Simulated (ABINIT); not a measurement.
## A GW chain in ABINIT: HgS (P3_221)

Aim: the G0W0 gap of HgS (P3_221) on PBE with spin-orbit coupling, step by step.

Method: PBE and many-body steps on it, plane waves, in ABINIT 10.8.3.

Report form: the programs' logs are mostly left out.

### Step 1. The starting structure

It takes space group P3_221 (No. 154, trigonal). The conventional cell has a = 4.431 Å, b = 4.431 Å, c = 9.746 Å, α = 90.00°, β = 90.00°, γ = 120.00°. Nearest to Hg lie 2 S at 2.39 Å. Nearest to S lie 2 Hg at 2.39 Å. Farther neighbours and most contacts between anions are not listed.

As a file:

```cif
data_structure
_symmetry_space_group_name_H-M 'P3_221'
_symmetry_Int_Tables_number 154
_cell_length_a 4.4307
_cell_length_b 4.4307
_cell_length_c 9.7456
_cell_angle_alpha 90.000
_cell_angle_beta 90.000
_cell_angle_gamma 120.000
_cell_volume 165.69
loop_
_atom_site_label
_atom_site_type_symbol
_atom_site_symmetry_multiplicity
_atom_site_Wyckoff_symbol
_atom_site_fract_x
_atom_site_fract_y
_atom_site_fract_z
_atom_site_occupancy
Hg1 Hg 3 a 0.24155 0.00000 0.66667 1
S1 S 3 b 0.54349 0.00000 0.16667 1
```

The cell and positions are those that the Materials Project relaxed with its own functionals (PBE, PBE+U or r2SCAN), kept fixed.

### Step 2. Ground state

This step: ABINIT 10.8.3; DFT, PBE with spin-orbit coupling, plane waves, norm-conserving pseudopotentials.

The ground-state density comes first.

File run.abi:

```
acell 3*1.0 Angstrom
rprim 
  4.430708136521 0.000000000020 0.000000000000
  -2.215354068278 3.837105802972 0.000000000000
  0.000000000000 0.000000000000 9.745591000000
ntypat 2
znucl 80 16
natom 6
typat 1 1 1 2 2 2
xred 
  0.241550000000 0.000000000000 0.666666666667
  0.758450000000 0.758450000000 -0.000000000000
  0.000000000000 0.241550000000 0.333333333333
  0.543488000000 0.000000000000 0.166666666667
  0.456512000000 0.456512000000 0.500000000000
  0.000000000000 0.543488000000 0.833333333333
pp_dirpath "pseudos"
pseudos "Hg.upf, S.upf"
ecut 29
nspinor 2
ngkpt 3 3 2
nshiftk 1
shiftk 0 0 0
kptopt 1
chksymbreak 0
nband 92
occopt 1
tolvrs 1e-08
nstep 60
prtwf 0
optforces 0
optstress 0
indata_prefix "in"
outdata_prefix "out"
tmpdata_prefix "tmp"
```

On the command line:

```sh
> OMP_NUM_THREADS=1 mpirun -n 4 abinit run.abi > log
```

Run time: 3.2 min. Hardware: 4 MPI ranks of AMD EPYC 9R45, shared host; peak memory 0.65 GiB.

This step gave:

* total energy: -14523.3928 eV
* gap: 1.688 eV
* k of the valence top: 0, 0, 0.5
* k of the conduction bottom: 0, 0, 0
* least direct gap: 1.701 eV

The gap is indirect, with the least direct gap 0.013 eV higher.

### Step 3. Bands along the symmetry lines

Levels along a band path, at the cheap level, show where the edges lie and whether the meshes to come will hold them.

File run.abi:

```
acell 3*1.0 Angstrom
rprim 
  4.430708136521 0.000000000020 0.000000000000
  -2.215354068278 3.837105802972 0.000000000000
  0.000000000000 0.000000000000 9.745591000000
ntypat 2
znucl 80 16
natom 6
typat 1 1 1 2 2 2
xred 
  0.241550000000 0.000000000000 0.666666666667
  0.758450000000 0.758450000000 -0.000000000000
  0.000000000000 0.241550000000 0.333333333333
  0.543488000000 0.000000000000 0.166666666667
  0.456512000000 0.456512000000 0.500000000000
  0.000000000000 0.543488000000 0.833333333333
pp_dirpath "pseudos"
pseudos "Hg.upf, S.upf"
ecut 29
nspinor 2
iscf -2
irdden 1
kptopt 0
nkpt 39
kpt 
  0.00000000 0.00000000 0.00000000
  0.12500000 0.00000000 0.00000000
  0.25000000 0.00000000 0.00000000
  0.37500000 0.00000000 0.00000000
  0.50000000 0.00000000 0.00000000
  0.45833333 0.08333333 0.00000000
  0.41666666 0.16666666 0.00000000
  0.37500000 0.25000000 0.00000000
  0.33333333 0.33333333 0.00000000
  0.25000000 0.25000000 0.00000000
  0.16666666 0.16666666 0.00000000
  0.08333333 0.08333333 0.00000000
  0.00000000 0.00000000 0.00000000
  0.00000000 0.00000000 0.12500000
  0.00000000 0.00000000 0.25000000
  0.00000000 0.00000000 0.37500000
  0.00000000 0.00000000 0.50000000
  0.12500000 0.00000000 0.50000000
  0.25000000 0.00000000 0.50000000
  0.37500000 0.00000000 0.50000000
  0.50000000 0.00000000 0.50000000
  0.45833333 0.08333333 0.50000000
  0.41666666 0.16666666 0.50000000
  0.37500000 0.25000000 0.50000000
  0.33333333 0.33333333 0.50000000
  0.25000000 0.25000000 0.50000000
  0.16666666 0.16666666 0.50000000
  0.08333333 0.08333333 0.50000000
  0.00000000 0.00000000 0.50000000
  0.50000000 0.00000000 0.50000000
  0.50000000 0.00000000 0.37500000
  0.50000000 0.00000000 0.25000000
  0.50000000 0.00000000 0.12500000
  0.50000000 -0.00000000 0.00000000
  0.33333333 0.33333333 0.50000000
  0.33333333 0.33333333 0.37500000
  0.33333333 0.33333333 0.25000000
  0.33333333 0.33333333 0.12500000
  0.33333333 0.33333333 0.00000000
istwfk *1
nband 94
nbdbuf 6
tolwfr 1e-08
nstep 40
prtwf 0
prtvol 0
indata_prefix "in"
outdata_prefix "out"
tmpdata_prefix "tmp"
```

It took 7.6 min on 4 MPI ranks; peak memory 1.4 GiB; 30 min of CPU time.

Numbers from this step:

```
gap                        : 1.674 eV
k of the valence top       : 0, 0, 0.25
k of the conduction bottom : 0, 0, 0
least direct gap           : 1.701 eV
```

The gap is 1.674 eV, −0.014 eV from the run before at this level.

The electronic bands at the labelled points (eV, zero at the top of the highest filled band):

| point | band 75 | band 76 | band 77 | band 78 | band 79 | band 80 | band 81 | band 82 |
| --- | --- | --- | --- | --- | --- | --- | --- | --- |
| Γ | -0.04 | -0.04 | -0.03 | -0.03 | 1.67 | 1.67 | 3.35 | 3.35 |
| halfway | -0.41 | -0.39 | -0.20 | -0.15 | 2.42 | 2.43 | 3.19 | 3.24 |
| M | -0.53 | -0.53 | -0.41 | -0.41 | 2.20 | 2.20 | 3.09 | 3.09 |
| halfway | -0.70 | -0.69 | -0.58 | -0.56 | 2.43 | 2.43 | 2.99 | 3.02 |
| K | -0.62 | -0.61 | -0.61 | -0.56 | 2.78 | 2.78 | 2.85 | 2.92 |
| halfway | -0.74 | -0.71 | -0.24 | -0.17 | 2.67 | 2.68 | 3.14 | 3.16 |
| Γ | -0.04 | -0.04 | -0.03 | -0.03 | 1.67 | 1.67 | 3.35 | 3.35 |
| halfway | -0.08 | -0.05 | -0.01 | 0.00 | 1.87 | 1.92 | 3.01 | 3.05 |
| A | -0.02 | -0.02 | -0.01 | -0.01 | 2.41 | 2.41 | 2.46 | 2.46 |
| halfway | -0.45 | -0.43 | -0.23 | -0.19 | 2.58 | 2.62 | 2.85 | 2.88 |
| L | -0.48 | -0.48 | -0.46 | -0.46 | 2.32 | 2.32 | 3.01 | 3.01 |
| halfway | -0.80 | -0.79 | -0.46 | -0.46 | 2.64 | 2.64 | 2.99 | 3.04 |
| H | -1.31 | -1.31 | -0.53 | -0.53 | 3.01 | 3.01 | 3.34 | 3.36 |
| halfway | -0.56 | -0.54 | -0.36 | -0.32 | 2.65 | 2.66 | 2.92 | 2.92 |
| A | -0.02 | -0.02 | -0.01 | -0.01 | 2.41 | 2.41 | 2.46 | 2.46 |
| jump to L | -0.48 | -0.48 | -0.46 | -0.46 | 2.32 | 2.32 | 3.01 | 3.01 |
| halfway | -0.53 | -0.53 | -0.43 | -0.41 | 2.42 | 2.47 | 2.64 | 2.72 |
| M | -0.53 | -0.53 | -0.41 | -0.41 | 2.20 | 2.20 | 3.09 | 3.09 |
| jump to H | -1.31 | -1.31 | -0.53 | -0.53 | 3.01 | 3.01 | 3.34 | 3.36 |
| halfway | -1.03 | -0.97 | -0.49 | -0.46 | 2.86 | 2.96 | 2.99 | 3.08 |
| K | -0.62 | -0.61 | -0.61 | -0.56 | 2.78 | 2.78 | 2.85 | 2.92 |

### Step 4. Empty states on the mesh, 3×3×1 mesh, 276 bands

The sums over transitions need many empty states on a uniform mesh; this step solves for them.

File run.abi:

```
acell 3*1.0 Angstrom
rprim 
  4.430708136521 0.000000000020 0.000000000000
  -2.215354068278 3.837105802972 0.000000000000
  0.000000000000 0.000000000000 9.745591000000
ntypat 2
znucl 80 16
natom 6
typat 1 1 1 2 2 2
xred 
  0.241550000000 0.000000000000 0.666666666667
  0.758450000000 0.758450000000 -0.000000000000
  0.000000000000 0.241550000000 0.333333333333
  0.543488000000 0.000000000000 0.166666666667
  0.456512000000 0.456512000000 0.500000000000
  0.000000000000 0.543488000000 0.833333333333
pp_dirpath "pseudos"
pseudos "Hg.upf, S.upf"
ecut 29
nspinor 2
ngkpt 3 3 1
nshiftk 1
shiftk 0 0 0
kptopt 1
chksymbreak 0
iscf -2
irdden 1
istwfk *1
nband 276
nbdbuf 24
tolwfr 1e-09
nstep 60
prtvol 0
indata_prefix "in"
outdata_prefix "out"
tmpdata_prefix "tmp"
```

On the command line:

```sh
> OMP_NUM_THREADS=1 mpirun -n 3 abinit run.abi > log
```

It took 4.6 min on 3 MPI ranks; peak memory 0.56 GiB; 14 min of CPU time.

This step gave:

```yaml
gap: 1.701 eV
k_of_the_valence_top: 0, 0, 0
k_of_the_conduction_bottom: 0, 0, 0
least_direct_gap: 1.701 eV
k_points_computed: 3
lowest_point_of_the_top_converged_band_above_the_valence_top: 33.36 eV
```

On this mesh the gap is 1.701 eV.

### Step 5. Screening, 3×3×1 mesh, 252 bands, screening to 95.2 eV

The RPA dielectric matrix is built and inverted for each q.

This step: RPA screening on PBE with spin-orbit coupling, plane waves, norm-conserving pseudopotentials.

run.abi, as its differences from that of step 4:

```diff
@@ -25,10 +25,11 @@
 chksymbreak 0
-iscf -2
-irdden 1
 istwfk *1
-nband 276
-nbdbuf 24
-tolwfr 1e-09
-nstep 60
-prtvol 0
+occopt 1
+irdwfk 1
+optdriver 3
+nband 252
+ecuteps 3.5
+inclvkb 0
+awtr 1
+symchi 1
 indata_prefix "in"
```

On the command line:

```sh
> OMP_NUM_THREADS=1 mpirun -n 4 abinit run.abi > log
```

It took 63 s on 4 MPI ranks; peak memory 3 GiB.

Numbers from this step:

```
ε∞ with local fields, on this mesh, along the program's q direction : 6.852
the same without local fields                                       : 8.419
plasma frequency                                                    : 25.48 eV
plane waves in the screening matrix                                 : 351
```

Local fields lower ε∞ by 19 %. On a Γ-centred mesh this coarse the value itself is usually too large, while a short band sum pulls it down.

### Step 6. Self-energy, 3×3×1 mesh, 252 bands, screening to 95.2 eV

The self-energy is evaluated for the states that the input lists, and the levels follow from it, in one-shot runs by the linearised quasiparticle equation.

This step: G0W0 on PBE with spin-orbit coupling, plane waves, norm-conserving pseudopotentials.

run.abi, as its differences from that of step 5:

```diff
@@ -28,8 +28,15 @@
 irdwfk 1
-optdriver 3
+optdriver 4
 nband 252
+gwcalctyp 0
+ecutsigx 29
+symsigma 0
+nkptgw 1
+kptgw 
+  0.0000000000 0.0000000000 0.0000000000
+bdgw 
+  75 82
 ecuteps 3.5
-inclvkb 0
-awtr 1
-symchi 1
+irdscr 1
+ppmodel 1
 indata_prefix "in"
```

Wall time 44 s (4 MPI ranks); peak memory 2 GiB.

Numbers from this step:

* G0W0 gap on the points computed: 2.78 eV
* starting gap on the mesh: 1.701 eV
* k of the valence top: 0, 0, 0
* k of the conduction bottom: 0, 0, 0
* Z at the valence top: 0.777
* Z at the conduction bottom: 0.799
* least direct G0W0 gap on the computed points: 2.78 eV

The gap on the mesh goes from 1.70 eV to 2.78 eV, a correction of +1.08 eV.

Limits: finite bands, cutoff and mesh; screening head approximate; coarse k mesh. v1 is the top filled band, c1 the lowest empty one. The levels before and after the correction (eV, zero at the valence-band top of each column):

|  | conduction bottom | valence top |
| --- | --- | --- |
| Kohn-Sham | 1.70 | 0.00 |
| G0W0 | 2.78 | 0.00 |

|  | level | energy (eV) |
| --- | --- | --- |
| Kohn-Sham | Γ v4-v3 | -0.011 |
| Kohn-Sham | Γ v2-v1 | 0.000 |
| Kohn-Sham | Γ c1-c2 | 1.701 |
| Kohn-Sham | Γ c3-c4 | 3.374 |
| G0W0 | Γ v4-v3 | -0.008 |
| G0W0 | Γ v2-v1 | 0.000 |
| G0W0 | Γ c1-c2 | 2.781 |
| G0W0 | Γ c3-c4 | 4.341 |

### Step 7. Where the time went

Times are wall times on the hardware named with each run, good to a factor of about two.

| step | time | share | memory (GiB) |
| --- | --- | --- | --- |
| ground state | 3.2 min | 19 % | 0.65 |
| bands along the symmetry lines | 7.6 min | 44 % | 1.4 |
| empty states on the mesh | 4.6 min | 27 % | 0.56 |
| screening | 63 s | 6 % | 3.0 |
| self-energy | 44 s | 4 % | 2.0 |

### Step 8. What came out

```yaml
pbe_gap: 1.67 eV, indirect (only 27 meV under the direct gap)
g0w0_gap_on_the_mesh: 2.78 eV
g0w0_gap_over_the_zone_rigid_shift: 2.75 eV
gw_settings: 3×3×1 mesh, 252 bands, screening to 95.2 eV, Godby-Needs plasmon pole
known_limits: not at the basis limit; screening head approximate; coarse k mesh
```

In words: G0W0 moves the gap on the mesh from 1.70 eV to 2.78 eV (+1.08 eV), with Z of 0.78 and 0.80 at the edges. The mesh misses the band edges by 0.03 eV in all; a rigid shift gives 2.75 eV for the zone. Local fields lower the RPA ε∞ on this mesh from 8.42 to 6.85; a Γ-centred mesh this coarse tends to raise both, most where the direct gap is narrow, while a short band sum lowers them. Only 1 of the mesh's irreducible points was corrected, so a valley elsewhere could overtake. The dearest step here is «bands along the symmetry lines». Bands and cutoff are finite, so the gap is not at the basis limit. The miss can reach some tenths of an eV and take either sign; the mesh is an error of its own. In the G0W0 run levels were corrected at 1 k point alone, so a gap called «on the mesh» is the least over those, and an edge elsewhere would be missed. The 3×3×1 mesh is coarse for this cell, which bears on the long-range parts of exchange and screening. The long-wavelength limit of the screening leaves out the non-local commutator, which shifts ε∞.

[Paths, hosts, dates, memory and timing lines, banners, echoed tables and standing remarks are left out of the program output.]

[Logs are printed without paths, hosts, clocks, repeated set-up lines and the standing remarks that a program may print on its own settings, such as how far it seeks lower states.]

[Runs of the session that timed out or met a known fault of the program may be left out.]

[Hosts, paths, dates, database ids (printed as entryN), source tags and the programs' standing remarks are cut or masked in the printed files.]

[G0W0 gaps are taken among the corrected bands and points alone; a level outside them can change the order at an edge.]

[Where the unnamed code stands beside ABINIT at settings called matched, ABINIT's density can come from a denser mesh and the files from another edition; pairs whose starting gaps differed by over 0.03 eV were left out, so agreement reads better than it is.]
